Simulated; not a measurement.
# IrO2 (P4_2/mnm): energy less the reference against volume, fitted and tested on a withheld row

System: IrO2 (P4_2/mnm), 4 O and 2 Ir in the cell. From the study “IrO2 (P4_2/mnm): zone-centre modes under pressure”.

Method: DFT LDA, scalar-relativistic, plane waves, PAW; PAW set soft_1. Settings shared by all rows: cutoff 420 eV. Spin-orbit coupling is left out, which can matter for the heavy elements here. The PAW files were made for PBE; the program adapts parts of them to the functional of the run, but their partial waves stay those of PBE, an approximation that was not tested in this session. Only the zone centre was solved, so an instability at another wavevector cannot show here.

Each row is one cell with its response, relaxed at fixed volume as far as symmetry leaves anything free; energies are extrapolated to zero smearing, and E0 is that at rest; shape and atoms are relaxed in each cell where symmetry leaves them free; all runs use 8×8×12 k points and Methfessel-Paxton smearing of 0.2 eV.

Computed values, one withheld:

```
volume (Å³/atom)  energy less the reference (meV/atom)
          9.2427                                 122.0
          9.4481                                  75.0
          9.6535                                  40.6
          9.8589                                  17.3
          10.064                                   4.2
          10.167                                     ?
           10.27                                   0.0
          10.475                                   3.9
           10.68                                  14.9
          10.886                                  32.4
```

Q: What energy less the reference should the row at volume = 10.167 Å³/atom hold? Fit a suitable law to the other rows.

**Law.** Energy against volume follows the Birch–Murnaghan form, which is a polynomial in the Eulerian strain: third order, a cubic in t = (V/10.167)^(−2/3) − 1. In symbols, E = c0 + c1 t + c2 t² + c3 t³, with energy less the reference in meV/atom.

**Fit.** Least squares on 9 rows gives c0 = 1.0435, c1 = 307.242, c2 = 23004.2 and c3 = 6389.4.

| volume (Å³/atom) | t | computed | fit | computed − fit |
| --- | --- | --- | --- | --- |
| 9.2427 | 0.065604 | 122.0 | 122.01 | -0.01 |
| 9.4481 | 0.050104 | 75.0 | 74.99 | 0.01 |
| 9.6535 | 0.035155 | 40.6 | 40.55 | 0.05 |
| 9.8589 | 0.020727 | 17.3 | 17.35 | -0.05 |
| 10.064 | 0.0068114 | 4.2 | 4.21 | -0.01 |
| 10.27 | -0.0066974 | 0.0 | 0.02 | -0.02 |
| 10.475 | -0.0197 | 3.9 | 3.87 | 0.03 |
| 10.68 | -0.032284 | 14.9 | 14.89 | 0.01 |
| 10.886 | -0.044532 | 32.4 | 32.42 | -0.02 |

The slope vanishes at t = -0.006697, so the minimum lies at V = 10.167 × (1 + t)^(−3/2) = 10.27 Å³/atom. There B = V d²E/dV² = (4/9)(1 + t)² (d²E/dt²) / V = 313 GPa.

**Prediction.** At volume = 10.167 Å³/atom, t = 0, so the law predicts 1.04 meV/atom. The computed value is 1.0 meV/atom, within one unit of its last digit of the prediction. The row lies between fitted rows, so this is an interpolation. The miss is of the size of the rounding of the printed values.

Wall times in the study that this comes from, which may hold more runs than are used here (LDA, IrO2, 6 atoms, cutoff 420 eV), all on 8 threads of AMD EPYC 7B13 (Zen 3), shared host:

| run | k-mesh | runs | wall time |
| --- | --- | --- | --- |
| cell relaxation | 4×4×6 | 1 | 2.2 s |
| cell relaxation | 8×8×12 | 11 | 4.1 to 11 s each |
| DFPT phonons | 8×8×12 | 10 | 29 to 38 s each |

[Logs are printed without paths, hosts, clocks, repeated set-up lines and the standing remarks that a program may print on its own settings, such as how far it seeks lower states.]

[Hosts, paths, dates, database ids (printed as entryN), source tags and the programs' standing remarks are cut or masked in the printed files.]
